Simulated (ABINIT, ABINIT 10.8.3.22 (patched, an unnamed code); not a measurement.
## Ca2Ge (Fm-3m): G0W0 with ABINIT, start to end

How does a plane-wave GW calculation on Ca2Ge (Fm-3m) run from the first input to the gap?

Calculated with ABINIT 10.8.3.22 (patched build); LDA and many-body steps on it, plane waves.

This is a report of a sequence of runs, with most program output left out.

## Step 1: Starting point

It takes space group Fm-3m (No. 225, cubic). Conventional cell: a = 7.187 Å, b = 7.187 Å, c = 7.187 Å, α = 90.00°, β = 90.00°, γ = 90.00°. Ca has 4 Ge at 3.11 Å nearest. Nearest to Ge lie 8 Ca at 3.11 Å. Farther neighbours are not listed.

Coordinates:

```cif
data_structure
_symmetry_space_group_name_H-M 'P 1'
_symmetry_Int_Tables_number 1
_cell_length_a 5.0823
_cell_length_b 5.0823
_cell_length_c 5.0823
_cell_angle_alpha 60.000
_cell_angle_beta 60.000
_cell_angle_gamma 60.000
_cell_volume 92.82
loop_
_atom_site_label
_atom_site_type_symbol
_atom_site_fract_x
_atom_site_fract_y
_atom_site_fract_z
_atom_site_occupancy
Ca1 Ca 0.75000 0.75000 0.75000 1
Ca2 Ca 0.25000 0.25000 0.25000 1
Ge3 Ge 0.00000 0.00000 0.00000 1
```

The cell and positions are those that the Materials Project relaxed with its own functionals (PBE, PBE+U or r2SCAN), kept fixed.

## Step 2: Ground state

This step: ABINIT 10.8.3.22 (patched build); DFT, LDA, plane waves, norm-conserving pseudopotentials.

The ground-state density comes first.

run.abi

```
acell 3*1.0 Angstrom
rprim 
  -0.000000000000 3.593705330000 3.593705330000
  3.593705330000 -0.000000000000 3.593705330000
  3.593705330000 3.593705330000 -0.000000000000
ntypat 2
znucl 20 32
natom 3
typat 1 1 2
xred 
  0.750000000000 0.750000000000 0.750000000000
  0.250000000000 0.250000000000 0.250000000000
  0.000000000000 0.000000000000 0.000000000000
pp_dirpath "pseudos"
pseudos "Ca.upf, Ge.upf"
ecut 35
ngkpt 6 6 6
nshiftk 1
shiftk 0 0 0
kptopt 1
chksymbreak 0
nband 22
occopt 1
tolvrs 1e-10
nstep 60
prtwf 0
optforces 0
optstress 0
indata_prefix "in"
outdata_prefix "out"
tmpdata_prefix "tmp"
```

The run is started by

```console
$ abinit run.abi > log
```

It took 97 s on 1 MPI rank of Arm Neoverse V2, shared host; peak memory 0.12 GiB.

This step gave:

* total energy: -4534.8617 eV
* gap: 0.5483 eV
* k of the valence top: 0.5, 0.5, 0
* k of the conduction bottom: 0.5, 0.5, 0
* least direct gap: 0.5483 eV

The gap is direct, at (0.500, 0.500, 0.000).

## Step 3: Empty states on the mesh, 2×2×2 mesh, 68 bands

The sums over transitions need many empty states on a uniform mesh; this step solves for them.

run.abi: that of step 2 with these lines changed.

```diff
@@ -16,3 +16,3 @@
 ecut 35
-ngkpt 6 6 6
+ngkpt 2 2 2
 nshiftk 1
@@ -21,9 +21,10 @@
 chksymbreak 0
-nband 22
-occopt 1
-tolvrs 1e-10
+iscf -2
+irdden 1
+istwfk *1
+nband 68
+nbdbuf 6
+tolwfr 1e-09
 nstep 60
-prtwf 0
-optforces 0
-optstress 0
+prtvol 0
 indata_prefix "in"
```

The run is started by

```console
$ abinit run.abi > log
```

Elapsed: 28 s, on 1 MPI rank; peak memory 0.09 GiB.

Numbers from this step:

- gap: 0.5483 eV
- k of the valence top: 0.5, 0.5, 0
- k of the conduction bottom: 0.5, 0.5, 0
- least direct gap: 0.5483 eV
- k points computed: 3
- lowest point of the top converged band, above the valence top: 25.80 eV

On this mesh the gap is 0.548 eV.

## Step 4: Screening, 2×2×2 mesh, 62 bands, screening to 98 eV

The RPA dielectric matrix is built and inverted for each q.

This step: RPA screening on LDA, plane waves, norm-conserving pseudopotentials.

run.abi: that of step 3 with these lines changed.

```diff
@@ -21,10 +21,11 @@
 chksymbreak 0
-iscf -2
-irdden 1
 istwfk *1
-nband 68
-nbdbuf 6
-tolwfr 1e-09
-nstep 60
-prtvol 0
+occopt 1
+irdwfk 1
+optdriver 3
+nband 62
+ecuteps 3.6
+inclvkb 2
+awtr 1
+symchi 1
 indata_prefix "in"
```

The run is started by

```console
$ abinit run.abi > log
```

The job ended after 11 s (1 MPI rank; peak memory 0.25 GiB).

This step gave:

```yaml
eps_infinity_with_local_fields_on_this_mesh_along_the_program_s_q_direction: 63.24
the_same_without_local_fields: 83.81
plasma_frequency: 22.47 eV
plane_waves_in_the_screening_matrix: 181
```

Local fields lower ε∞ by 25 %. On a Γ-centred mesh this coarse the value itself is usually too large, while a short band sum pulls it down.

## Step 5: Self-energy, 2×2×2 mesh, 62 bands, screening to 98 eV

The self-energy is evaluated for the states that the input lists, and the levels follow from it, in one-shot runs by the linearised quasiparticle equation.

This step: G0W0 on LDA, plane waves, norm-conserving pseudopotentials.

run.abi: that of step 4 with these lines changed.

```diff
@@ -24,8 +24,17 @@
 irdwfk 1
-optdriver 3
+optdriver 4
 nband 62
+gwcalctyp 0
+ecutsigx 35
+symsigma 1
+nkptgw 2
+kptgw 
+  0.5000000000 0.5000000000 0.0000000000
+  0.0000000000 0.0000000000 0.0000000000
+bdgw 
+  16 19
+  15 20
 ecuteps 3.6
-inclvkb 2
-awtr 1
-symchi 1
+irdscr 1
+ppmodel 1
 indata_prefix "in"
```

The run is started by

```console
$ abinit run.abi > log
```

Elapsed: 6.7 s, on 1 MPI rank; peak memory 0.3 GiB.

This step gave:

```yaml
g0w0_gap_on_the_points_computed: 1.151 eV
starting_gap_on_the_mesh: 0.5483 eV
k_of_the_valence_top: 0.5, 0.5, 0
k_of_the_conduction_bottom: 0.5, 0.5, 0
z_at_the_valence_top: 0.772
z_at_the_conduction_bottom: 0.785
least_direct_g0w0_gap_on_the_computed_points: 1.151 eV
```

The gap on the mesh goes from 0.55 eV to 1.15 eV, a correction of +0.60 eV.

Limits: finite bands, cutoff and mesh; exchange with frozen shells missing; no spin-orbit coupling; coarse k mesh. v1 is the top filled band, c1 the lowest empty one. Levels before and after the correction, in eV, zero at the valence-band top of each column:

|  | conduction bottom | valence top |
| --- | --- | --- |
| Kohn-Sham | 0.55 | 0.00 |
| G0W0 | 1.15 | 0.00 |

|  | level | energy (eV) |
| --- | --- | --- |
| Kohn-Sham | (0.5 0.5 0) v2-v1 | 0.000 |
| Kohn-Sham | (0.5 0.5 0) c1 | 0.548 |
| Kohn-Sham | (0.5 0.5 0) c2 | 1.644 |
| G0W0 | (0.5 0.5 0) v2-v1 | 0.000 |
| G0W0 | (0.5 0.5 0) c1 | 1.151 |
| G0W0 | (0.5 0.5 0) c2 | 2.829 |

## Step 6: Where the time went

Times are wall times on 1 MPI rank of Arm Neoverse V2, shared host, good to a factor of about two.

| step | time | share | memory (GiB) |
| --- | --- | --- | --- |
| ground state | 97 s | 68 % | 0.12 |
| empty states on the mesh | 28 s | 20 % | 0.09 |
| screening | 11 s | 8 % | 0.25 |
| self-energy | 6.7 s | 5 % | 0.3 |

## Step 7: What came out

```json
{"LDA gap": "0.55 eV, direct", "G0W0 gap on the mesh": "1.15 eV", "GW settings": "2×2×2 mesh, 62 bands, screening to 98 eV, Godby-Needs plasmon pole", "known limits": "not at the basis limit; exchange with frozen shells missing; mesh may overstate the screening; no spin-orbit coupling; coarse k mesh"}
```

What this shows: G0W0 moves the gap on the mesh from 0.55 eV to 1.15 eV (+0.60 eV), with Z of 0.77 and 0.79 at the edges. Local fields lower the RPA ε∞ on this mesh from 83.81 to 63.24; a Γ-centred mesh this coarse tends to raise both, most where the direct gap is narrow, while a short band sum lowers them. Only 2 of the mesh's irreducible points were corrected, so a valley elsewhere could overtake. The dearest step here is «ground state». Bands and cutoff are finite, so the gap is not at the basis limit. The miss can reach some tenths of an eV and take either sign; the mesh is an error of its own. In the G0W0 run levels were corrected at 2 k points alone, so a gap called «on the mesh» is the least over those, and an edge elsewhere would be missed. The 2×2×2 mesh is coarse for this cell, which bears on the long-range parts of exchange and screening. The norm-conserving file of at least one element keeps a d shell over frozen s and p shells of the same row. Exchange with those shells is missing from the self-energy, an error of 0.3 to 0.9 eV in cases checked, whose sign depends on which edge lies on those atoms. The RPA ε∞ on this mesh reaches over 25; with a narrow direct gap a coarse mesh can overstate it, and the correction is then too small. The many-body steps are scalar-relativistic: spin-orbit coupling is not in them.

[Paths, hosts, dates, memory and timing lines, banners, echoed tables and standing remarks are left out of the program output.]

[Logs are printed without paths, hosts, clocks, repeated set-up lines and the standing remarks that a program may print on its own settings, such as how far it seeks lower states.]

[Runs of the session that timed out or met a known fault of the program may be left out.]

[Hosts, paths, dates, database ids (printed as entryN), source tags and the programs' standing remarks are cut or masked in the printed files.]

[G0W0 gaps are taken among the corrected bands and points alone; a level outside them can change the order at an edge.]

[Where the unnamed code stands beside ABINIT at settings called matched, ABINIT's density can come from a denser mesh and the files from another edition; pairs whose starting gaps differed by over 0.03 eV were left out, so agreement reads better than it is.]
